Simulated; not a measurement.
# G0W0 on several functionals: Be5Pt (F-43m), part 2 of 2

One-shot GW is not self-consistent; how far does the start matter for Be5Pt (F-43m)?

G0W0 on several functionals, plane waves, PAW. Known limits of the many-body steps: not at the basis limit; no spin polarisation; d states lean on the start; no spin-orbit coupling; coarse k mesh.

So far. Step 2 (G0W0 on LDA): The gap on the mesh goes from 0.28 eV to 0.59 eV, a correction of +0.30 eV. Between the two edge states, bare exchange in place of the xc potential would open the gap by 3.30 eV, and correlation takes back 3.00 eV.

In doubt: masses and optical values from hybrid runs of this build are listed as unsure (steps 3, 4), which bears on the screening that GW takes from such a start.

## Step 3: G0W0 on HSE06

One-shot GW remembers its start. Another functional's orbitals and levels show by how much.

This step: G0W0 on HSE06, plane waves, PAW.

input.yaml

```yaml
crystal:
  lattice:
    - [0.0, 2.98130207, 2.98130207]
    - [2.98130207, 0.0, 2.98130207]
    - [2.98130207, 2.98130207, 0.0]
  atoms:
    - { symbol: Be, position: [0.25, 0.25, 0.25] }
    - { symbol: Be, position: [0.62426262, 0.62426262, 0.12721213] }
    - { symbol: Be, position: [0.62426262, 0.12721213, 0.62426262] }
    - { symbol: Be, position: [0.12721213, 0.62426262, 0.62426262] }
    - { symbol: Be, position: [0.62426262, 0.62426262, 0.62426262] }
    - { symbol: Pt, position: [0.0, 0.0, 0.0] }
kpoints:
  mp_grid: { grid: [6, 6, 6] }
hamiltonian:
  xc: hse06
  pseudopotentials: { kind: paw, source: dft }
scf:
  occupations: { method: fixed }
gw:
  n_empty_bands: 315
  ecut_chi: 190.0
  qp_bands: [v2, c2]
  qp_kpoints: band_edges
  screening: { model: contour_deformation }
```

Run with:

```sh
> dft run input.yaml --threads 4 --pin off --max-ram 138240MiB --backend cuda --events-out ev --progress --plain --runs-dir out --devices 1 --max-vram 26GiB
```

Numbers of over 12 decimals in the logs are rounded to 6 here.

Output:

```text
GPUs: using 1 of 1 available (devices: 1).
[...]
davidson cushion auto → on  (no smearing: the cushion is to keep the highest requested band from converging to the state above it; pin scf.eigensolver.cushion to override)
[...]
GPU FFT provider: cuFFT
GPU libraries: cuBLAS 13.8.2, cuFFT 12.4.0, cuSOLVER 12.3.4
Crystal: 6 atoms, lattice volume = 52.997 Å³
Basis set: ecut = 960 eV, 3527 PW (Γ)
Bands: 25, of which v1, the nominal top of the filled ones, is band 19 counted from 1 (18 counted from 0)
Symmetry: 24 space group operations
[...]
k-points: 16 of 216 (time reversal used)
[...]
GPU buffer pool allocated for 262144 grid points (all kernels)
[...]
SCF iter   1: F=—  HF=-14575.066032 eV  |F-HF|=—  |Δ(HF+E_count)|=         —  Δρ=2.41e-1  dr2=5.78e1  ethr=1.00e-1  ⟨swp⟩=5.4  Hψ=1460  notcnv=0
[...]
SCF iter   8: F=-14564.576638 eV  HF=-14564.576641 eV  |F-HF|=2.96e-6  |Δ(HF+E_count)|=   3.37e-6  Δρ=6.19e-5  dr2=3.29e-6  ethr=2.41e-8  ⟨swp⟩=4.1  Hψ=1322  notcnv=0
SCF 1 stopped early in 8 iterations: F = -14564.576638 eV  dr2 = 3.29e-6
[...]
GPU FFT provider: cuFFT
GPU libraries: cuBLAS 13.8.2, cuFFT 12.4.0, cuSOLVER 12.3.4
[...]
GPU buffer pool allocated for 262144 grid points (all kernels)
[...]
Free energy (F): -14567.058664 eV
Frozen-core exchange: fock
[...]
Internal energy: -14567.058664 eV  (E = F + TS)
E sigma→0 (E₀):  -14567.058664 eV
Fermi energy:    13.207678 eV
[...]
--- Band table (eV; the first three rows and the last of 16) ---
  k-point 0: bands = [... 15 lower, 8.7841, 13.0040, 13.0040, 13.0040, 16.3917, 17.0425, 17.0425]
  k-point 1: bands = [... 15 lower, 8.7659, 11.4549, 12.7836, 12.7836, 16.4626, 16.4626, 16.6547]
  k-point 2: bands = [... 15 lower, 8.2199, 10.0841, 11.9145, 11.9145, 16.1889, 16.1889, 16.9693]
  k-point 15: bands = [... 15 lower, 8.3781, 8.5382, 9.5184, 12.1122, 13.7660, 18.1105, 18.1547]
  guard bands above this table: 3 of the run's 25 bands. The solve was not asked for them (output.publish_guard_bands: true or output.eigenvalues: true publishes all)
[...]
0    18     13.0040   -15.2239     0.3683   -14.7249  0.7969    12.8732    12.8734  root
     0    19     13.0040   -15.2239     0.3683   -14.7249  0.7969    12.8732    12.8734  root
     0    20     16.3917    -8.3495    -4.5082   -12.4035  0.7868    15.9399    15.9375  root
     0    21     17.0425   -11.2971    -3.8240   -14.9353  0.7929    16.8573    16.8569  root
     1    18     12.7836   -15.5244     0.4933   -14.9211  0.7970    12.6734    12.6736  root
     1    19     12.7836   -15.5244     0.4933   -14.9211  0.7970    12.6734    12.6736  root
     1    20     16.4626   -11.5396    -3.7289   -15.0992  0.7897    16.2937    16.2934  root
     1    21     16.4626   -11.5396    -3.7289   -15.0992  0.7897    16.2937    16.2934  root
[...]
15    18      9.5184   -24.1463     2.9307   -21.4708  0.7520     9.7725     9.7736  root
    15    19     12.1122   -15.0567     0.6745   -14.2543  0.7923    11.9841    11.9844  root
    15    20     13.7660   -14.3081    -2.7431   -17.0123  0.7892    13.7270    13.7270  root
    15    21     18.1105    -9.1919    -4.7628   -13.6472  0.7818    17.8041    17.8031  root
```

It took 99 s on 1 × NVIDIA H100 80GB HBM3 (shared by 3 runs) with 4 threads of AMD EPYC 7R13 (Zen 3), shared host; peak memory 2.9 GiB.

This step gave:

```yaml
bands_summed: 334
rpa_eps_infinity_on_this_mesh_eigenvalues: 17.90, 17.90, 17.90
plane_waves_in_the_screening_matrix: 331
q_points_in_the_mesh: 216
g0w0_gap_on_the_mesh: 0.6845 eV
k_of_the_valence_top: 0, 0.1667, -0.1667
k_of_the_conduction_bottom: 0.1667, -0.5, -0.3333
starting_gap_on_the_mesh: 0.5004 eV
z_at_the_valence_top: 0.8053
z_at_the_conduction_bottom: 0.7892
least_direct_g0w0_gap_on_the_computed_points: 1.743 eV
```

Against the run with 6×6×6 mesh, 315 empty bands, screening to 190 eV, hard PAW files on LDA, the gap moves by +0.10 eV, while the start moved by +0.22 eV.

## Step 4: G0W0 on PBE0

This step: G0W0 on PBE0, plane waves, PAW.

Changes to input.yaml since step 3:

```diff
@@ -15,3 +15,3 @@
 hamiltonian:
-  xc: hse06
+  xc: pbe0
   pseudopotentials: { kind: paw, source: dft }
```

Output:

```text
GPUs: using 1 of 1 available (devices: 1).
[...]
GPU FFT provider: cuFFT
GPU libraries: cuBLAS 13.8.2, cuFFT 12.4.0, cuSOLVER 12.3.4
Crystal: 6 atoms, lattice volume = 52.997 Å³
Basis set: ecut = 960 eV, 3527 PW (Γ)
Bands: 25, of which v1, the nominal top of the filled ones, is band 19 counted from 1 (18 counted from 0)
Symmetry: 24 space group operations
[...]
k-points: 16 of 216 (time reversal used)
[...]
1    20     16.7726   -11.5757    -3.6620   -14.8285  0.8048    16.3650    16.3633  root
     1    21     16.7726   -11.5757    -3.6620   -14.8285  0.8048    16.3650    16.3633  root
[...]
15    18      9.1256   -24.1651     2.8264   -21.8604  0.7690     9.6438     9.6474  root
    15    19     11.8198   -15.0603     0.6409   -14.5286  0.8065    11.9289    11.9290  root
    15    20     14.0464   -14.2669    -2.7210   -16.7055  0.8040    13.7645    13.7640  root
    15    21     18.4709    -9.1919    -4.6641   -13.2892  0.7923    17.9071    17.9041  root
[key lines of the parts left out:]
Free energy (F): -14564.478331 eV
Fermi energy:    12.913792 eV
```

It took 98 s on 1 × NVIDIA H100 80GB HBM3 (shared by 3 runs) with 4 threads; peak memory 2.7 GiB; 3.5 min of CPU time.

This step gave:

```
bands summed                                 : 334
RPA ε∞ on this mesh (eigenvalues)            : 14.50, 14.50, 14.50
plane waves in the screening matrix          : 331
G0W0 gap on the mesh                         : 0.7664 eV
k of the valence top                         : 0, 0.1667, -0.1667
k of the conduction bottom                   : 0.1667, -0.5, -0.3333
starting gap on the mesh                     : 1.108 eV
least direct G0W0 gap on the computed points : 1.835 eV
```

Against the run with 6×6×6 mesh, 315 empty bands, screening to 190 eV, hard PAW files on HSE06, the gap moves by +0.08 eV, while the start moved by +0.61 eV.

## Step 5: Side by side

All on the 6×6×6 mesh with 315 empty bands and screening to 190 eV. Times are wall times on 1 × NVIDIA H100 80GB HBM3 (shared by 3 runs) with 4 threads of AMD EPYC 7R13 (Zen 3), shared host, good to a factor of about two.

```
start  starting gap (eV)  shift (eV)  G0W0 gap (eV)  RPA ε∞ (harmonic mean)  Z (valence, conduction)  time
  LDA               0.28       +0.30           0.59                   23.26               0.79, 0.77  30 s
HSE06               0.50       +0.18           0.68                   17.90               0.81, 0.79  99 s
 PBE0               1.11       −0.34           0.77                   14.50               0.82, 0.80  98 s
```

How the two edges are built up, in eV (the quasiparticle level is the starting level plus Σx plus Σc less Vxc):

| run | edge | start | Σx | Σc | Vxc | Z | QP |
| --- | --- | --- | --- | --- | --- | --- | --- |
| LDA | valence top | 13.22 | -14.14 | 0.27 | -13.67 | 0.79 | 13.02 |
| LDA | conduction bottom | 13.51 | -14.68 | -2.73 | -17.51 | 0.77 | 13.60 |
| HSE06 | valence top | 13.21 | -14.15 | 0.33 | -13.65 | 0.81 | 13.04 |
| HSE06 | conduction bottom | 13.77 | -14.31 | -2.74 | -17.01 | 0.79 | 13.73 |
| PBE0 | valence top | 12.91 | -14.17 | 0.31 | -13.94 | 0.82 | 13.00 |
| PBE0 | conduction bottom | 14.05 | -14.27 | -2.72 | -16.71 | 0.80 | 13.76 |

For a hybrid start, Vxc holds its share of exact exchange. Where G0W0 reorders the edges (HSE06 and PBE0), the two states listed lie further apart at the start than the starting gap.

## Step 6: What came out

| Property | Result |
| --- | --- |
| G0W0@LDA | 0.59 eV (start 0.28 eV) |
| G0W0@HSE06 | 0.68 eV (start 0.50 eV) |
| G0W0@PBE0 | 0.77 eV (start 1.11 eV) |
| known limits | not at the basis limit; no spin polarisation; d states lean on the start; no spin-orbit coupling; coarse k mesh |

In words: The starting gaps span 0.83 eV and the G0W0 gaps 0.18 eV. Between LDA and PBE0, 0.18 eV of the 0.83 eV survives, 22 %. On PBE0 the correction is negative: that start lies above its own G0W0 value. The smallest correction, +0.18 eV, is on HSE06, the start nearest to reproducing itself. Bands and cutoff are finite, so the gap is not at the basis limit. The miss can reach some tenths of an eV and take either sign; the mesh is an error of its own. The 6×6×6 mesh is coarse for this cell (its supercell is 25 Å along the shortest edge). The RPA ε∞ on it, from the LDA start, is 23.26; such meshes misread the long-range screening, most where the gap is narrow. The program warns that the mesh is coarse for exact exchange, which bears on the hybrid start's gap. The runs have no spin polarisation. For a closed low-spin shell that is the natural state; where a d or f shell is open it is a constraint, and the gap is then not the crystal's own. With d states at the gap, one-shot GW leans hard on its start. The many-body steps are scalar-relativistic: spin-orbit coupling is not in them.

[Paths, hosts, dates, memory and timing lines, banners, echoed tables and standing remarks are left out of the program output.]

[Logs are printed without paths, hosts, clocks, repeated set-up lines and the standing remarks that a program may print on its own settings, such as how far it seeks lower states.]

[Runs of the session that timed out or met a known fault of the program may be left out.]

[Cells called generated may have been cut or substituted from an entry of the Crystallography Open Database or the Materials Project.]

[Hosts, paths, dates, database ids (printed as entryN), source tags and the programs' standing remarks are cut or masked in the printed files.]
